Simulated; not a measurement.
# The vacancy V_F in LiNbF6 (R-3) at charge 0, part 2 of 2

Aim: the structure, spin and electronic states of V_F in LiNbF6 (R-3) with charge 0. The model is a cell of 64 host atoms with 1 F taken out.

Plane-wave PAW DFT, PBEsol; relaxation and single points of a defect supercell.

So far: The starting structure; Relaxation, PBEsol.

## Step 3: Single point on the relaxed structure

Level of this step: plane-wave PAW DFT, PBEsol; single point of a neutral defect supercell on the structure relaxed with PBEsol.

The relaxed structure is kept and the sampling changed to a 2×2×2 shifted mesh. This run also reports how far each state near the gap is spread, and the spin density at the nuclei.

The sampling is now a 2×2×2 shifted mesh.

q0_M1.point/input.yaml

```yaml
crystal:
  checkpoint: "../q0_M1.relax.run"
  host: checkpoint
basis:
  ecutwfc: 420
  xc_grid: 2
hamiltonian:
  xc: pbesol
kpoints:
  mp_grid: { grid: [2, 2, 2], shift: [0.5, 0.5, 0.5] }
magnetization:
  spin_polarized: true
  initial_magnetization: 1
  spin_locking: { lock_magnetization: hard }
scf:
  occupations: { method: fermi_dirac, width: 0.01 }
  max_iter: 80
output:
  forces: true
  eigenvalues: true
  charged_corrections:
    epsilon: 2.11
    static_epsilon: 6.37
    defect_position: [0.37903, 0.619844, 0.622029]
  eigenstates: { localisation: true }
  populations: true
  efg: {}
  band_densities: [{ bands: [v1, v1] }, { bands: [c1, c1] }]
  write_density: true
  write_potential: true
  volumetric_format: npy
  elf: true
checkpoint:
  read: "../q0_M1.relax.run"
  write: "../q0_M1.point.run"
  compress: false
  write_wavefunctions: false
  write_every: 100000
```

The run is started by

```bash
> dft run input.yaml --threads 4 --pin off --max-ram 7536MiB --backend cpu --events-out ev --progress --plain --runs-dir out
```

Numbers of over 12 decimals in the logs are rounded to 6 here.

The program printed:

```text
[...]
crystal.checkpoint: the structure is that of <dir>, a `relax` run, at its step 11: its result, under pbesol at a charge of 0 e; 63 atoms read, 0 with a starting moment; crystal.structure_sha256 for this input is
Nb: output.efg is read without spin–orbit coupling, which moves field gradients at and beside such atoms by some per cent and up to a factor of two; PAW files take it under magnetization.noncollinear and magnetization.spin_orbit
[...]
Crystal: 63 atoms, lattice volume = 972.017 Å³
Basis set: ecut = 420 eV, 18907 PW (Γ), exchange–correlation on 150×150×150 points (8 copies of the dense FFT grid, shifted against one another)
Bands: 292, of which v1, the nominal top of the filled ones, is band 229 counted from 1 (228 counted from 0)
Symmetry: 1 space group operations
[...]
k-points: 4 of 8 (time reversal used)
[...]
Stability of the state it starts from, as read at its close in the collinear treatment: not read negative (Ritz values of 1 − χ₀K, real part plus size of imaginary part, from 0.87 to 0.93, by its mixing steps under no symmetry); [...]
Starting moments: Σ|m| = 1 μB on 63 of 63 sites; this step starts from the density that it was given
[...]
iter 1 solved again at ethr=5.08e-5 eV; its pass at ethr=3.10e-3 eV (dr2=2.32e-1 eV) is discarded
[...]
SCF iter  17: F=-75273.460123 eV  HF=-75273.460123 eV  |F-HF|=3.91e-9  |Δ(HF+E_count)|=   3.49e-9  Δρ=3.91e-7 (↑3.91e-7 ↓1.65e-7)  dr2=5.45e-9  dr2_m=2.57e-10  M=1.000 μB ∫|m|=1.070 μB  ethr=2.19e-11  ⟨swp⟩=5.0  Hψ=10911  notcnv=0
SCF 1 converged in 17 iterations: F = -75273.460123 eV  dr2 = 5.45e-9
[...]
SCF converged after 17 iterations
[...]
Magnetization: 1.0000 μB (229.0000 up, 228.0000 down)
Absolute magnetization: 1.0736 μB (∫|ρ↑−ρ↓|, with the PAW one-centre terms)
[...]
Per-site moments (μB) at R_I (Å): [(-4.604338077412016e-6, 0.835941), (0.039285, 0.782265), (0.000309182, 0.784618), [... 60 left out ...]
Free energy (F): -75273.460123 eV
[...]
Internal energy: -75273.450224 eV  (E = F + TS)
E sigma→0 (E₀):  -75273.455174 eV
Entropy (-TS):   -0.009899 eV (-0.157 meV/atom)
Fermi energy:    4.343864 (↑ 4.343993, ↓ 1.650609) eV
[...]
--- Forces (eV/Å), atoms counted from 1 ---
  atom   1  Li     0.00281135    -0.00255616    -0.00128163
  atom   2  Nb    -0.00257206     0.00215139    -0.00137550
  [... 9 atoms left out ...]
  atom  12  F      0.01043241     0.00239102    -0.01303697
  [... 8 atoms left out ...]
  atom  21  F     -0.00097542     0.00244321    -0.00383050
  [... 3 atoms left out ...]
  atom  25  Li    -0.00519532    -0.00045251     0.00445084
  [... 2 atoms left out ...]
  atom  28  F     -0.00177716     0.00881866     0.00853538
  atom  29  F     -0.01672766    -0.00160371    -0.00893294
  atom  30  F      0.00225740    -0.02012659    -0.01658573
  atom  31  F      0.01482942    -0.00329045     0.00823682
  [... 15 atoms left out ...]
  atom  47  F     -0.00128519     0.00420671    -0.00083808
  [... 6 atoms left out ...]
  atom  54  F     -0.00060112    -0.00145745    -0.00343460
  [... 2 atoms left out ...]
  atom  57  Nb     0.00085948     0.00832318     0.02534856
  [... 6 atoms left out ...]
  max |Σ_I F_I| component: 5.98e-6 eV/Å
--- PAW observables at the nuclei: V_zz in 10²¹ V/m², potentials from the cell's mean, atoms counted from 1 ---
  [... 22 lines on atoms farther from the defect left out ...]
  atom  12  F  V_zz =    +5.462872   η = 0.5956   by run symmetry: allowed
            electrostatic potential = -733.152609 V   contact ρ = 3109.653322 e/Å³   contact ρ_s (e/Å³): all electrons -0.000631, valence +0.054716
  [... 16 lines on atoms farther from the defect left out ...]
  atom  21  F  V_zz =    +5.978164   η = 0.5308   by run symmetry: allowed
[...]
atom  25  Li V_zz =    +0.075385   η = 0.8132   by run symmetry: allowed
[...]
atom  28  F  V_zz =    +5.210282   η = 0.0122   by run symmetry: allowed
[...]
atom  29  F  V_zz =    +4.651393   η = 0.1458   by run symmetry: allowed
[...]
atom  30  F  V_zz =    +5.265144   η = 0.0180   by run symmetry: allowed
[...]
atom  31  F  V_zz =    +4.596293   η = 0.1485   by run symmetry: allowed
[...]
atom  47  F  V_zz =    +5.940371   η = 0.5265   by run symmetry: allowed
[...]
atom  54  F  V_zz =    +5.556381   η = 0.6413   by run symmetry: allowed
[...]
atom  57  Nb V_zz =   -15.919239   η = 0.0765   by run symmetry: allowed
[...]
--- Band table (eV; the first three rows and the last of 8) ---
[...]
[... further k-points left out ...]
--- Löwdin populations: 63 sites ---
  site symbol       q [e]    m [muB]
     0     Li      2.2415     0.0000
     1     Nb     11.0783     0.0670
  [... 9 atoms left out ...]
    11      F      7.4706     0.0320
  [... 8 atoms left out ...]
    20      F      7.3739    -0.0036
  [... 3 atoms left out ...]
    24     Li      2.2207     0.0000
  [... 2 atoms left out ...]
    27      F      7.4426     0.0014
    28      F      7.4191     0.0013
    29      F      7.4443     0.0018
    30      F      7.4156     0.0008
  [... 15 atoms left out ...]
    46      F      7.3702    -0.0050
  [... 6 atoms left out ...]
    53      F      7.4712     0.0318
  [... 2 atoms left out ...]
    56     Nb     11.1793     0.5836
  [... 6 atoms left out ...]
  spilling = 0.004404 (of n_electrons = 457.000000)
--- Band densities, each state counted as filled ---
  window                                       electrons  max residual (eV)  cut levels
  bands: [v1, v1]                    1.000000 + 1.000000             7.8e-6           0
  bands: [c1, c1]                    1.000000 + 1.000000             7.5e-6           0
```

Elapsed: 4.5 min, on 4 threads of Arm Neoverse V1, shared host; peak memory 5.3 GiB; 17 min of CPU time.

Reading the cycles: dr2 is the Hartree energy of the density residual (eV), the measure of convergence; HF is the Harris–Foulkes estimate of the energy, which meets the free energy F at convergence.

Under PBEsol at a 2×2×2 shifted mesh the largest force component on this structure is 0.03 eV/Å.

States next to the filling edge at the first k-point, on the run's own zero (eigenstates.tsv). The participation number counts the atoms that a state is spread over, of 63; bands count from 0.

| spin | band | energy (eV) | occupation | participation | largest share on | share |
| --- | --- | --- | --- | --- | --- | --- |
| down | 222 | -1.230 | 1.00 | 19.0 | F39 | 0.10 |
| down | 223 | -1.134 | 1.00 | 18.4 | F23 | 0.06 |
| down | 224 | -1.126 | 1.00 | 29.7 | F54 | 0.05 |
| down | 225 | -1.122 | 1.00 | 31.7 | F54 | 0.07 |
| down | 226 | -1.101 | 1.00 | 15.8 | F54 | 0.13 |
| down | 227 | -1.098 | 1.00 | 21.2 | F11 | 0.07 |
| down | 228 | 4.395 | 0.00 | 9.1 | Nb10 | 0.17 |
| down | 229 | 4.411 | 0.00 | 9.8 | Nb10 | 0.19 |
| down | 230 | 4.431 | 0.00 | 13.1 | Nb2 | 0.16 |
| down | 231 | 4.438 | 0.00 | 9.3 | Nb26 | 0.26 |
| down | 232 | 4.444 | 0.00 | 12.8 | Nb26 | 0.15 |
| up | 223 | -1.145 | 1.00 | 16.8 | F11 | 0.08 |
| up | 224 | -1.135 | 1.00 | 20.1 | F23 | 0.06 |
| up | 225 | -1.128 | 1.00 | 24.2 | F54 | 0.09 |
| up | 226 | -1.123 | 1.00 | 23.9 | F30 | 0.06 |
| up | 227 | -1.099 | 1.00 | 16.5 | F53 | 0.07 |
| up | 228 | 4.325 | 0.87 | 2.9 | Nb57 | 0.57 |
| up | 229 | 4.353 | 0.28 | 5.7 | Nb2 | 0.36 |
| up | 230 | 4.370 | 0.07 | 9.5 | Nb10 | 0.18 |
| up | 231 | 4.387 | 0.01 | 9.8 | Nb10 | 0.18 |
| up | 232 | 4.404 | 0.00 | 9.8 | Nb10 | 0.24 |
| up | 233 | 4.416 | 0.00 | 11.7 | Nb2 | 0.19 |

Löwdin populations of the atoms near the centre, and their excess over far atoms of the same element, which can also hold differences between inequivalent host sites (the log counts sites from 0):

| atom | distance from the centre (Å) | electrons | excess |
| --- | --- | --- | --- |
| Nb57 | 2.12 | 11.179 | 0.107 |
| F47 | 2.19 | 7.370 | -0.038 |
| F21 | 2.19 | 7.374 | -0.034 |
| Li25 | 2.26 | 2.221 | -0.021 |
| F28 | 2.65 | 7.443 | 0.034 |
| F30 | 2.68 | 7.444 | 0.036 |
| F54 | 2.84 | 7.471 | 0.063 |
| F31 | 2.88 | 7.416 | 0.007 |

The largest moments in the atoms' spheres: Nb57 0.30, Nb2 0.04, F12 0.03, F54 0.03, Nb49 0.02, F34 0.02 μB.

Isotropic hyperfine couplings from the contact spin densities (Fermi contact term with core polarisation, no dipolar part), the largest:

| atom | isotope | distance from the centre (Å) | contact spin density (e/Å³) | A (MHz) |
| --- | --- | --- | --- | --- |
| Nb57 | 93Nb | 2.12 | -1.52 | -248.0 |
| Nb2 | 93Nb | 6.01 | -0.204 | -33.2 |
| Nb49 | 93Nb | 4.47 | -0.127 | -20.7 |
| Nb18 | 93Nb | 4.30 | -0.107 | -17.4 |
| Nb10 | 93Nb | 4.47 | -0.0967 | -15.7 |
| Nb41 | 93Nb | 4.32 | -0.0843 | -13.7 |
| Nb26 | 93Nb | 5.87 | -0.0495 | -8.0 |
| Nb33 | 93Nb | 5.87 | -0.0416 | -6.8 |
| F34 | 19F | 4.00 | -0.00819 | -5.1 |
| F21 | 19F | 2.19 | -0.00632 | -3.9 |

Spin density in the ac plane at fractional y = 0.620, through the centre, with atoms of F within 0.45 Å of it.

Values in units of 1e-2 e/Å³, 13 rows by 16 columns, each cell a mean:
```
 0.3  0.0  0.0  0.0  0.0  0.0  0.1  0.3  0.1  0.0  0.0  0.0  0.0  0.0  0.0  0.3
 0.0  0.0  0.2  0.0  0.0  0.0  0.2  0.0  0.0  0.0  0.0  0.0  0.0  0.0 -0.1  0.0
 0.0  0.0  0.1  0.0  0.0  0.0  0.0  0.0  0.0  0.0  0.0  0.0  0.0  0.0  0.0  0.0
 0.0  0.0  0.0  0.0  0.0  0.0  0.0  0.0  0.0  0.0  0.0  0.0  0.0  0.0  0.0  0.0
 0.0  0.0  0.0  0.0  0.0  0.0  0.0  0.0  0.0  0.0  0.0  0.0  0.0  0.0  0.0  0.0
 0.0  0.0  0.0  0.0  0.0  0.1  0.2  0.7  0.2  0.0  0.0  0.0  0.0  0.0  0.0  0.0
 0.0  0.0  0.0  0.0  0.0 -0.2  0.4  3.9  2.2  0.1  0.0  0.0  0.0  0.0  0.0  0.1
 0.0  0.0  0.0  0.0  0.0  0.1 -0.7  1.4  1.5  1.4  1.7  0.0  0.0  0.0  0.0  0.1
 0.0  0.0  0.0  0.0  0.0  0.0  0.0  0.1  0.1  0.0  3.5  0.3  0.0  0.0  0.0  0.0
 0.0  0.0  0.0  0.0  0.0  0.0  0.0  0.0  0.0  0.0  0.2  0.3  0.1  0.0  0.0  0.0
 0.0  0.0  0.0  0.0  0.0  0.0  0.1  0.0  0.0  0.0  0.0  0.0  0.0  0.0  0.0  0.0
 0.0  0.0  0.0  0.0  0.0  0.1  0.1  0.0  0.0  0.0  0.0  0.0  0.0  0.0  0.0  0.0
 0.1  0.0  0.0  0.0  0.0  0.0  0.2  0.1  0.0  0.0  0.0  0.0  0.0  0.0  0.0  0.1
```
Columns run along a (11.1 Å), rows up along c (11.1 Å). Atoms in or near the plane, at fractional coordinates: F at (0.35, 0.43), F at (0.39, 0.14), F at (0.12, 0.38), F at (0.37, 0.89), F at (0.14, 0.86), F at (0.88, 0.38), F at (0.89, 0.11), F at (0.63, 0.37), F at (0.89, 0.87), F at (0.88, 0.62), F at (0.62, 0.89).

Valence density in the ac plane at fractional y = 0.620, through the centre, with atoms of F within 0.45 Å of it. It is the smooth field of the valence electrons, not physical close to the nuclei.

Ten steps, logarithmic in the rise over the least value, from '0' (0 e/Å³) to '9' (12 e/Å³), each cell a mean:
```
2222100013443222344310001232222
2356531014787422368852002466532
2368973113799732258985201489853
1247996211368742125885310268974
1113665310123321001343210024553
0000122100000110000011100001121
0000000000000000000000001222100
0000000000000000000000002566410
0000000000000000000000002589841
0000000000000000000000001379862
1000000011110000000000000135653
1110000023432111000000000112332
2343200025886322222100001233222
2468631014898532246641002577532
2379973102477532258984102589852
1147874100123321136997311268863
1012443100000000013565310024542
0000111101100000000122210001111
0000000012332100000000001121100
0000000013687410000000001355410
0000000003699731000000001479852
1000000001378752000000000269974
1000000000134532100000000135764
2100000001112222111000000012333
```
Columns run along a (11.1 Å), rows up along c (11.1 Å). Atoms in or near the plane, at fractional coordinates: F at (0.35, 0.43), F at (0.39, 0.14), F at (0.12, 0.38), F at (0.37, 0.89), F at (0.14, 0.86), F at (0.88, 0.38), F at (0.89, 0.11), F at (0.63, 0.37), F at (0.89, 0.87), F at (0.88, 0.62), F at (0.62, 0.89).

ELF in the ac plane at fractional y = 0.620, through the centre, with atoms of F within 0.45 Å of it. It is the smooth field of the valence electrons, not physical close to the nuclei.

Ten even steps from '0' (0.00) to '9' (0.82), each cell a mean:
```
1145410147873111378741014663111
1389962048988511489995005999621
0488897117977951388699403897883
1179789612799983148999710598897
3027999720268873014788510048998
2002577530012331000133100001355
0000012210000000000000003663100
0000000000000000000000026999730
0000000000000000000000016997984
2000000001000000000000002798897
1000000234420000000000000157885
0122000368873111100000001111221
1577520169998311245420015764111
1699972038978721379973016999621
1597797204899840289798304996872
1279999400267741169889710599897
2026897300001220026999830047997
2001332001210000001466410001344
0000000016886200000011001343100
0000000038999841000000003899741
1000000027987983000000004898995
4000000002798995100000002698798
4000000000146763000000000158998
1000000023211111012100001112343
```
Columns run along a (11.1 Å), rows up along c (11.1 Å). Atoms in or near the plane, at fractional coordinates: F at (0.35, 0.43), F at (0.39, 0.14), F at (0.12, 0.38), F at (0.37, 0.89), F at (0.14, 0.86), F at (0.88, 0.38), F at (0.89, 0.11), F at (0.63, 0.37), F at (0.89, 0.87), F at (0.88, 0.62), F at (0.62, 0.89).

## Step 4: Summary of results

```yaml
charge: 0
total_moment: 1.00 μB, locked in the input
energy_gained_in_the_first_finished_relaxation_of_this_state_as_set_up: 1.79 eV, from the randomly displaced start
largest_displacement_from_the_ideal_sites: 0.59 Å
atoms_nearest_to_the_centre: Nb 2.12, F 2.19, F 2.19, Li 2.26, F 2.65, F 2.68 Å
states_at_the_filling_edge: filled in part
```

**Reading.** At charge 0 the cell relaxes by 1.79 eV from its start (a figure that depends in part on that start) in its first finished relaxation; after the last one (PBEsol) atoms stand up to 0.59 Å from the ideal sites. The energy fell by 1.791 eV from the randomly displaced start; against the sites as typed, F21 ends farthest off, by 0.59 Å, once the mean shift is taken out. Under PBEsol at a 2×2×2 shifted mesh, some levels at the filling edge are filled in part, under a smearing of 0.01 eV. Keep in mind: PBEsol makes the gap too small and tends to spread out bound carriers.

[Logs are printed without paths, hosts, clocks, repeated set-up lines and the standing remarks that a program may print on its own settings, such as how far it seeks lower states.]

[Hosts, paths, dates, database ids (printed as entryN), source tags and the programs' standing remarks are cut or masked in the printed files.]

[A defect's name tells the site on which it was built; relaxed atoms can leave that site.]

[For some hosts the program warned that the k-mesh of the response run may be too coarse for force constants and the static dielectric constant; such warnings are not shown here.]
